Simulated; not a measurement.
# Os (P6_3/mmc, 2 atoms in the cell): phonons up a ladder of methods, part 2 of 3

Which level is worth its cost for the vibrations of Os (P6_3/mmc, 2 atoms in the cell)?

DFT PBEsol, scalar-relativistic, plane waves, PAW (the session's first sound run).

So far. Step 3 (Relaxing to small forces for the phonons): The forces vanish by symmetry and the pressure is 0.000 GPa, within the tolerances set. The cell now holds 13.89 Å³/atom.

### 4. Phonons at this level, cutoff 420 eV, spin none

Phonons at the base level, against which the other rungs are read.

The input, input.yaml:

```yaml
crystal:
  lattice:
    - [2.7278299292, 0.0, 0.0]
    - [-1.3639149646, 2.3623700159, 0.0]
    - [0.0, 0.0, 4.3109200506]
  atoms:
    - { symbol: Os, position: [0.3333333333, 0.6666666667, 0.25] }
    - { symbol: Os, position: [0.6666666667, 0.3333333333, 0.75] }
kpoints:
  mp_grid: { grid: [18, 18, 12] }
hamiltonian:
  xc: pbesol
scf:
  occupations: { method: methfessel_paxton, width: 0.2 }
output:
  eigenvalues: true
phonons:
  method: dfpt
```

Run with:

```console
dft run input.yaml --threads 4 --pin off --max-ram 16384MiB --backend cpu --events-out ev --progress --plain --runs-dir out
```

Numbers of over 12 decimals in the logs are rounded to 6 here.

What it wrote:

```text
zone centre: on kpoints.mp_grid the ground state, and the responses unless they are solved on pairs of k-points, stand on 637 of the mesh's 3888 k-points, reduced under 4 symmetry operations, with k and −k counted as one. Each operation leaves every solved displacement unchanged or reverses it
[...]
Crystal: 2 atoms, lattice volume = 27.780 Å³
Basis set: ecut = 420 eV, 537 PW (Γ), exchange–correlation on 40×40×60 points (8 copies of the dense FFT grid, shifted against one another)
Bands: 20, of which v1, the nominal top of the filled ones, is band 16 counted from 1 (15 counted from 0)
Symmetry: 24 space group operations
k-points: 637 of 3888 (irreducible under 4 space group operations, time reversal used)
[...]
SCF iter   1: F=—  HF=-22502.120616 eV  |F-HF|=—  |Δ(HF+E_count)|=         —  Δρ=1.08e-2  dr2=1.49e-2  ethr=1.77e-3  ⟨swp⟩=5.0  Hψ=114500  notcnv=0  defer=52
automatic band count: the SCF goes on with 24 bands, as 20 were too few: they end inside the smearing window of the response
[...]
SCF iter   2: F=—  HF=-22502.119744 eV  |F-HF|=—  |Δ(HF+E_count)|=   8.72e-4  S|Δr|=    0.00e0  Δρ=6.17e-3  dr2=4.90e-3  ethr=4.65e-5  ⟨swp⟩=1.0  Hψ=20384  notcnv=0  defer=53
[...]
SCF iter   6: F=-22502.119388 eV  HF=-22502.119388 eV  |F-HF|=3.64e-12  |Δ(HF+E_count)|=  1.24e-10  S|Δr|=    0.00e0  Δρ=2.85e-7  dr2=7.95e-12  ethr=1.00e-12  ⟨swp⟩=9.0  Hψ=74036  notcnv=0
SCF 1 converged in 6 iterations: F = -22502.119388 eV  dr2 = 7.95e-12
[...]
DFPT response loops at Γ: preconditioner auto → Kerker (q_TF=auto, 2.793 Å⁻¹) (partly filled bands, converged f_vac=0.000); β = 1.00, the filter's whole step (`scf.mixing.beta` (0.50) is not read by the response loops under this deck's `scf.mixing.preconditioner`; to damp them name `kerker` or `kerker_dos`, under which they read `scf.mixing.beta`, and type it under 1.00, their step now; both keys bind the ground state too); Broyden in place of MSR1
SCF converged after 6 iterations
[...]
Free energy (F): -22502.119388 eV
[...]
Internal energy: -22502.119562 eV  (E = F + TS)
E sigma→0 (E₀):  -22502.119432 eV
Entropy (-TS):   0.000173 eV (0.087 meV/atom)
Fermi energy:    26.061483 eV
[...]
--- Band table (eV; the first three rows and the last of 637) ---
  k-point 0: bands = [... 12 lower, 23.2197, 23.8180, 23.8180, 24.4857, 24.4857, 26.0571, 27.7799, 27.7799, ... 4 higher]
  k-point 1: bands = [... 12 lower, 23.1675, 23.7588, 23.7588, 24.6238, 24.6238, 25.7619, 27.7941, 27.7941, ... 4 higher]
  k-point 2: bands = [... 12 lower, 23.0215, 23.5989, 23.5989, 24.9761, 24.9761, 25.0254, 27.8128, 27.8128, ... 4 higher]
  k-point 636: bands = [... 12 lower, 22.5929, 22.5929, 24.4017, 24.4017, 28.3753, 28.3753, 30.9607, 30.9607, ... 4 higher]
--- Phonons (Γ-DFPT): 2 representative perturbations + reference, on 637 of 3888 k-points (Σ response iterations 6) ---
  k mesh reduced under 4 symmetry operations, with k and −k counted as one. Each operation leaves every solved displacement unchanged or reverses it
  ASR residual: 1.644e-4 → 0.000e0 eV/Å²; symmetrization residual: 2.860e-13 eV/Å²
  ASR residual per site (eV/Å²): 1.64e-4 1.64e-4
  Γ frequencies (cm⁻¹): 0.00 0.00 0.00 166.30 166.30 225.14
  non-analytic LO–TO correction: not included (Born effective charges unavailable; polar crystals: no LO–TO splitting at Γ)
```

Run time: 41 s. Hardware: 4 threads of Arm Neoverse N1, shared host; peak memory 1.2 GiB; 2.5 min of CPU time.

Numbers from this step:

```yaml
sum_rule_residual_before_enforcement: 1.64e-4 eV/Å²
point_group: 6/mmm
highest_optical_mode_at_the_zone_centre_no_lo_to_term: 225.1 cm⁻¹
lowest_optical_zone_centre_mode: 166.3 cm⁻¹
```

Patterns of degenerate modes are one choice out of their space. Modes at Γ:

```csv
mode,frequency (cm⁻¹),symmetry
1,0.0,acoustic
2,0.0,acoustic
3,0.0,acoustic
4,166.3,E2g
5,166.3,E2g
6,225.1,B1g
```

Displacements in mode 5 (166.3 cm⁻¹), the largest set to 1:
```
Os1  1.00  0.00  0.00
Os2 -1.00  0.00  0.00
```

Displacements in mode 6 (225.1 cm⁻¹), the largest set to 1:
```
Os1  0.00  0.00  1.00
Os2  0.00  0.00 -1.00
```

Acoustic zeros apart, the lowest mode solved is real, 166 cm⁻¹.

### 5. Relaxation at the next level, cutoff 420 eV, spin none

LDA is the simplest rung. It overbinds, so a smaller cell is to be expected. The cell is relaxed at this level first, starting from the base cell; the level goes from PBEsol, PAW to LDA, PAW.

This step: DFT LDA, scalar-relativistic, plane waves, PAW.

Changes to input.yaml since step 4:

```diff
@@ -11,3 +11,3 @@
 hamiltonian:
-  xc: pbesol
+  xc: lda
 scf:
@@ -15,4 +15,9 @@
 output:
+  forces: true
+  stress: true
   eigenvalues: true
-phonons:
-  method: dfpt
+relax:
+  adjacent_minimum: "off"
+  f_tol: 0.001
+  max_steps: 60
+  cell: { stress_tol: 0.01 }
```

What it wrote:

```text
[...]
Crystal: 2 atoms, lattice volume = 27.780 Å³
Basis set: ecut = 420 eV, 537 PW (Γ)
Bands: 20, of which v1, the nominal top of the filled ones, is band 16 counted from 1 (15 counted from 0)
Symmetry: 24 space group operations
[...]
k-points: 259 of 3888
[...]
--- Relaxed structure (5 steps of the walk, 4 accepted, 2 SCFs on fresh bases) ---
[...]
cell:  # Å, volume = 27.3950 Å³
    - [2.715213, 0, 4.696723012450685e-19]
    - [-1.357606, 2.351443, -2.3483615062253445e-19]
    - [7.422455919891688e-19, 0, 4.290746]
  atoms:
    - { symbol: Os, position: [0.333333, 0.666667, 0.250000] }
    - { symbol: Os, position: [0.666667, 0.333333, 0.750000] }
[key lines of the parts left out:]
SCF converged after 4 iterations
Free energy (F): -22236.981741 eV
Fermi energy:    26.307952 eV
P = ⅓ Tr σ = 0.0000 GPa (0.000 kbar)
```

Run time: 19 s. Hardware: 4 threads; peak memory 0.42 GiB; 70 s of CPU time.

Relaxation path:

```csv
step,energy less that of the first step (eV),largest force component (eV/Å),pressure (GPa),volume (Å³)
1,0.0000,0.0000,-6.07,27.78
2,0.0259,0.0000,14.03,26.60
3,-0.0075,0.0000,-0.34,27.42
4,-0.0075,0.0000,0.01,27.39
5*,-0.0074,0.0000,0.02,27.39
6,-0.0074,0.0000,0.00,27.39
7*,-0.0074,0.0000,0.00,27.39
```

Relaxation steps marked * repeat the geometry before them on a plane-wave basis chosen anew for their cell, so energy and pressure can jump there. Relaxation step 2 was tried and not accepted.

The run keeps the 24 symmetry operations that it works with, so distortions that break them were not tested.

```csv
"conventional cell, symmetrised",before,after,change
a (Å),2.728,2.715,-0.5 %
b (Å),2.728,2.715,-0.5 %
c (Å),4.311,4.291,-0.5 %
volume (Å³/atom),13.89,13.70,-1.4 %
```

The relaxed structure:

```xyz
2
Lattice="2.7152 0.0000 0.0000 -1.3576 2.3514 0.0000 0.0000 0.0000 4.2907" Properties=species:S:1:pos:R:3 pbc="T T T"
Os    0.0000    1.5676    1.0727
Os    1.3576    0.7838    3.2181
```

Numbers from this step:

```
pressure        : 2.26e-5 GPa
volume per atom : 13.70 Å³
```

The volume is 13.70 Å³/atom, -1.4 % against the base level.

The cell shrank by 1.4 % in volume.

### 6. Phonons at this level, cutoff 420 eV, spin none (run 2)

Phonons at this level's own cell.

input.yaml, the sections that differ from step 5:

```yaml
crystal:
  lattice:
    - [2.7152128308, 0.0, 0.0]
    - [-1.3576064154, 2.3514432882, 0.0]
    - [0.0, 0.0, 4.2907461307]
  atoms:
    - { symbol: Os, position: [0.3333333333, 0.6666666667, 0.25] }
    - { symbol: Os, position: [0.6666666667, 0.3333333333, 0.75] }
output:
  eigenvalues: true
phonons:
  method: dfpt
# kpoints, hamiltonian, scf: as in step 5
# relax: removed
```

What it wrote:

```text
[...]
Crystal: 2 atoms, lattice volume = 27.395 Å³
Basis set: ecut = 420 eV, 537 PW (Γ), exchange–correlation on 40×40×60 points (8 copies of the dense FFT grid, shifted against one another)
Bands: 20, of which v1, the nominal top of the filled ones, is band 16 counted from 1 (15 counted from 0)
Symmetry: 24 space group operations
k-points: 637 of 3888 (irreducible under 4 space group operations, time reversal used)
[...]
k-point 2: bands = [... 12 lower, 23.2069, 23.7942, 23.7942, 25.1970, 25.1970, 25.3472, 28.0908, 28.0908, ... 4 higher]
  k-point 636: bands = [... 12 lower, 22.8160, 22.8160, 24.6135, 24.6135, 28.6691, 28.6691, 31.3214, 31.3214, ... 4 higher]
[...]
ASR residual: 7.201e-5 → 0.000e0 eV/Å²; symmetrization residual: 2.829e-13 eV/Å²
  ASR residual per site (eV/Å²): 7.20e-5 7.20e-5
  Γ frequencies (cm⁻¹): 0.00 0.00 0.00 168.52 168.52 228.86
[...]
[key lines of the parts left out:]
SCF converged after 7 iterations
Free energy (F): -22236.981741 eV
Fermi energy:    26.307952 eV
```

Run time: 39 s. Hardware: 4 threads; peak memory 1.2 GiB; 2.4 min of CPU time.

The highest optical mode at the zone centre (no LO-TO term) is 228.9 cm⁻¹, +3.7 cm⁻¹ against the base run, at a volume -1.4 % from the base. Acoustic zeros apart, the lowest mode solved is real, 169 cm⁻¹.

### 7. Relaxation at the next level, cutoff 420 eV, spin none (run 2)

PBE is the common GGA; it tends to give cells a little large. The cell is relaxed at this level first, starting from the base cell; the level goes from PBEsol, PAW to PBE, PAW.

This step: DFT PBE, scalar-relativistic, plane waves, PAW.

The input, input.yaml:

```yaml
crystal:
  lattice:
    - [2.7278299292, 0.0, 0.0]
    - [-1.3639149646, 2.3623700159, 0.0]
    - [0.0, 0.0, 4.3109200506]
  atoms:
    - { symbol: Os, position: [0.3333333333, 0.6666666667, 0.25] }
    - { symbol: Os, position: [0.6666666667, 0.3333333333, 0.75] }
kpoints:
  mp_grid: { grid: [18, 18, 12] }
hamiltonian:
  xc: pbe
scf:
  occupations: { method: methfessel_paxton, width: 0.2 }
output:
  forces: true
  stress: true
  eigenvalues: true
relax:
  adjacent_minimum: "off"
  f_tol: 0.001
  max_steps: 60
  cell: { stress_tol: 0.01 }
```

What it wrote:

```text
[...]
Crystal: 2 atoms, lattice volume = 27.780 Å³
Basis set: ecut = 420 eV, 537 PW (Γ), exchange–correlation on 40×40×60 points (8 copies of the dense FFT grid, shifted against one another)
Bands: 20, of which v1, the nominal top of the filled ones, is band 16 counted from 1 (15 counted from 0)
Symmetry: 24 space group operations
[...]
k-points: 259 of 3888
[...]
--- Relaxed structure (6 steps of the walk, 5 accepted, 2 SCFs on fresh bases) ---
[...]
cell:  # Å, volume = 28.5497 Å³
    - [2.753323, 0, -9.136667340256913e-19]
    - [-1.376661, 2.384448, 4.568333670128453e-19]
    - [-1.4439112208234157e-18, 0, 4.348666]
  atoms:
    - { symbol: Os, position: [0.333333, 0.666667, 0.250000] }
    - { symbol: Os, position: [0.666667, 0.333333, 0.750000] }
[key lines of the parts left out:]
SCF converged after 4 iterations
Free energy (F): -22769.094622 eV
Fermi energy:    25.394916 eV
P = ⅓ Tr σ = -0.0001 GPa (-0.001 kbar)
```

Elapsed: 21 s, on 4 threads; peak memory 0.42 GiB; 81 s of CPU time.

The steps of the relaxation:

```csv
step,energy less that of the first step (eV),largest force component (eV/Å),pressure (GPa),volume (Å³)
1,0.0000,0.0000,11.61,27.78
2,0.0711,0.0000,-18.69,30.13
3,-0.0264,0.0000,-1.12,28.63
4,-0.0267,0.0000,-0.06,28.56
5,-0.0267,0.0000,0.00,28.55
6*,-0.0271,0.0000,-0.02,28.55
7,-0.0271,0.0000,0.00,28.55
8*,-0.0271,0.0000,0.00,28.55
```

Relaxation steps marked * repeat the geometry before them on a plane-wave basis chosen anew for their cell, so energy and pressure can jump there. Relaxation step 2 was tried and not accepted.

The run keeps the 24 symmetry operations that it works with, so distortions that break them were not tested.

```csv
"conventional cell, symmetrised",before,after,change
a (Å),2.728,2.753,+0.9 %
b (Å),2.728,2.753,+0.9 %
c (Å),4.311,4.349,+0.9 %
volume (Å³/atom),13.89,14.27,+2.8 %
```

The relaxed structure:

```cif
data_structure
_symmetry_space_group_name_H-M 'P 1'
_symmetry_Int_Tables_number 1
_cell_length_a 2.7533
_cell_length_b 2.7533
_cell_length_c 4.3487
_cell_angle_alpha 90.000
_cell_angle_beta 90.000
_cell_angle_gamma 120.000
_cell_volume 28.55
loop_
_atom_site_label
_atom_site_type_symbol
_atom_site_fract_x
_atom_site_fract_y
_atom_site_fract_z
_atom_site_occupancy
Os1 Os 0.33333 0.66667 0.25000 1
Os2 Os 0.66667 0.33333 0.75000 1
```

The volume is 14.27 Å³/atom, +2.8 % against the base level.

The cell grew by 2.8 % in volume.

### 8. Phonons at this level, cutoff 420 eV, spin none (run 3)

Phonons at this level's own cell.

input.yaml, the sections that differ from step 7:

```yaml
crystal:
  lattice:
    - [2.7533229099, 0.0, 0.0]
    - [-1.3766614549, 2.3844475848, 0.0]
    - [0.0, 0.0, 4.3486658509]
  atoms:
    - { symbol: Os, position: [0.3333333333, 0.6666666667, 0.25] }
    - { symbol: Os, position: [0.6666666667, 0.3333333333, 0.75] }
output:
  eigenvalues: true
phonons:
  method: dfpt
# kpoints, hamiltonian, scf: as in step 7
# relax: removed
```

What it wrote:

```text
[...]
Crystal: 2 atoms, lattice volume = 28.550 Å³
Basis set: ecut = 420 eV, 573 PW (Γ), exchange–correlation on 40×40×60 points (8 copies of the dense FFT grid, shifted against one another)
Bands: 20, of which v1, the nominal top of the filled ones, is band 16 counted from 1 (15 counted from 0)
Symmetry: 24 space group operations
k-points: 637 of 3888 (irreducible under 4 space group operations, time reversal used)
[...]
k-point 2: bands = [... 12 lower, 22.4860, 23.0319, 23.0319, 24.3452, 24.3452, 24.3892, 27.0664, 27.0664, ... 4 higher]
  k-point 636: bands = [... 12 lower, 22.0476, 22.0476, 23.8075, 23.8075, 27.6004, 27.6004, 30.1119, 30.1119, ... 4 higher]
[...]
ASR residual: 1.472e-4 → 0.000e0 eV/Å²; symmetrization residual: 8.205e-10 eV/Å²
  ASR residual per site (eV/Å²): 1.47e-4 1.47e-4
  Γ frequencies (cm⁻¹): 0.00 0.00 0.00 160.73 160.73 215.56
[...]
[key lines of the parts left out:]
SCF converged after 7 iterations
Free energy (F): -22769.094622 eV
Fermi energy:    25.394916 eV
```

Run time: 42 s. Hardware: 4 threads; peak memory 1.3 GiB.

The highest optical mode at the zone centre (no LO-TO term) is 215.6 cm⁻¹, -9.6 cm⁻¹ against the base run, at a volume +2.8 % from the base. Acoustic zeros apart, the lowest mode solved is real, 161 cm⁻¹.

### 9. Relaxation at the next level, cutoff 420 eV, spin none (run 3)

PBE is the common GGA; it tends to give cells a little large. A dispersion correction is added, which pulls weakly bound parts together and so changes the cell and the soft modes. The cell is relaxed at this level first, starting from the base cell; the level goes from PBEsol, PAW to PBE+D3(BJ), PAW. More than one thing changes, so a shift can't be laid on one alone.

This step: DFT PBE+D3(BJ), scalar-relativistic, plane waves, PAW.

The input, input.yaml:

```yaml
crystal:
  lattice:
    - [2.7278299292, 0.0, 0.0]
    - [-1.3639149646, 2.3623700159, 0.0]
    - [0.0, 0.0, 4.3109200506]
  atoms:
    - { symbol: Os, position: [0.3333333333, 0.6666666667, 0.25] }
    - { symbol: Os, position: [0.6666666667, 0.3333333333, 0.75] }
kpoints:
  mp_grid: { grid: [18, 18, 12] }
hamiltonian:
  xc: pbe
  dispersion: d3bj
scf:
  occupations: { method: methfessel_paxton, width: 0.2 }
output:
  forces: true
  stress: true
  eigenvalues: true
relax:
  adjacent_minimum: "off"
  f_tol: 0.001
  max_steps: 60
  cell: { stress_tol: 0.01 }
```

What it wrote:

```text
[...]
Crystal: 2 atoms, lattice volume = 27.780 Å³
Basis set: ecut = 420 eV, 537 PW (Γ), exchange–correlation on 40×40×60 points (8 copies of the dense FFT grid, shifted against one another)
Bands: 20, of which v1, the nominal top of the filled ones, is band 16 counted from 1 (15 counted from 0)
Symmetry: 24 space group operations
[...]
k-points: 259 of 3888
[...]
--- Relaxed structure (5 steps of the walk, 4 accepted, 2 SCFs on fresh bases) ---
[...]
cell:  # Å, volume = 28.0250 Å³
    - [2.735554, 0, -3.0060342599396923e-19]
    - [-1.367777, 2.369060, 1.5030171299698457e-19]
    - [-4.750579654993202e-19, 0, 4.324386]
  atoms:
    - { symbol: Os, position: [0.333333, 0.666667, 0.25] }
    - { symbol: Os, position: [0.666667, 0.333333, 0.750000] }
[key lines of the parts left out:]
SCF converged after 4 iterations
Free energy (F): -22770.389233 eV
Fermi energy:    25.966422 eV
P = ⅓ Tr σ = 0.0000 GPa (0.000 kbar)
```

The job ended after 18 s (4 threads; peak memory 0.42 GiB; 68 s of CPU time).

Relaxation path:

```csv
step,energy less that of the first step (eV),largest force component (eV/Å),pressure (GPa),volume (Å³)
1,0.0000,0.0000,3.77,27.78
2,0.0088,0.0000,-7.08,28.52
3,-0.0027,0.0000,-0.12,28.03
4,-0.0027,0.0000,0.00,28.03
5*,-0.0029,0.0000,-0.01,28.03
6,-0.0029,0.0000,0.00,28.03
7*,-0.0029,0.0000,0.00,28.03
```

Relaxation steps marked * repeat the geometry before them on a plane-wave basis chosen anew for their cell, so energy and pressure can jump there. Relaxation step 2 was tried and not accepted.

The run keeps the 24 symmetry operations that it works with, so distortions that break them were not tested.

```csv
"conventional cell, symmetrised",before,after,change
a (Å),2.728,2.736,+0.3 %
b (Å),2.728,2.736,+0.3 %
c (Å),4.311,4.324,+0.3 %
volume (Å³/atom),13.89,14.01,+0.9 %
```

Final coordinates:

```cif
data_structure
_symmetry_space_group_name_H-M 'P 1'
_symmetry_Int_Tables_number 1
_cell_length_a 2.7356
_cell_length_b 2.7356
_cell_length_c 4.3244
_cell_angle_alpha 90.000
_cell_angle_beta 90.000
_cell_angle_gamma 120.000
_cell_volume 28.03
loop_
_atom_site_label
_atom_site_type_symbol
_atom_site_fract_x
_atom_site_fract_y
_atom_site_fract_z
_atom_site_occupancy
Os1 Os 0.33333 0.66667 0.25000 1
Os2 Os 0.66667 0.33333 0.75000 1
```

The volume is 14.01 Å³/atom, +0.9 % against the base level.

The cell grew by 0.9 % in volume.

### 10. Phonons at this level, cutoff 420 eV, spin none (run 4)

Phonons at this level's own cell.

input.yaml, the sections that differ from step 9:

```yaml
crystal:
  lattice:
    - [2.7355544407, 0.0, 0.0]
    - [-1.3677772204, 2.3690596391, 0.0]
    - [0.0, 0.0, 4.3243862862]
  atoms:
    - { symbol: Os, position: [0.3333333333, 0.6666666667, 0.25] }
    - { symbol: Os, position: [0.6666666667, 0.3333333333, 0.75] }
output:
  eigenvalues: true
phonons:
  method: dfpt
# kpoints, hamiltonian, scf: as in step 9
# relax: removed
```

What it wrote:

```text
[...]
Crystal: 2 atoms, lattice volume = 28.025 Å³
Basis set: ecut = 420 eV, 537 PW (Γ), exchange–correlation on 40×40×60 points (8 copies of the dense FFT grid, shifted against one another)
Bands: 20, of which v1, the nominal top of the filled ones, is band 16 counted from 1 (15 counted from 0)
Symmetry: 24 space group operations
k-points: 637 of 3888 (irreducible under 4 space group operations, time reversal used)
[...]
ASR residual: 1.527e-4 → 0.000e0 eV/Å²; symmetrization residual: 8.256e-10 eV/Å²
  pairwise dispersion correction: d3bj (s6 = 1.0, s8 = 0.7875, a1 = 0.4289, a2_bohr = 4.4407), with the weights of each atom's references fixed at the reference crystal's, and the forces and stress that the weights' published response gives there kept as a pressure on the atom's counted neighbours (hamiltonian.dispersion)
  ASR residual per site (eV/Å²): 1.53e-4 1.53e-4
  Γ frequencies (cm⁻¹): 0.00 0.00 0.00 165.08 165.08 226.32
[...]
[key lines of the parts left out:]
SCF converged after 7 iterations
Free energy (F): -22770.389233 eV
Fermi energy:    25.966421 eV
```

Elapsed: 44 s, on 4 threads; peak memory 1.2 GiB; 2.6 min of CPU time.

The highest optical mode at the zone centre (no LO-TO term) is 226.3 cm⁻¹, +1.2 cm⁻¹ against the base run, at a volume +0.9 % from the base. Acoustic zeros apart, the lowest mode solved is real, 165 cm⁻¹.

(Continued in part 3 of 3.)

[Logs are printed without paths, hosts, clocks, repeated set-up lines and the standing remarks that a program may print on its own settings, such as how far it seeks lower states.]

[Hosts, paths, dates, database ids (printed as entryN), source tags and the programs' standing remarks are cut or masked in the printed files.]
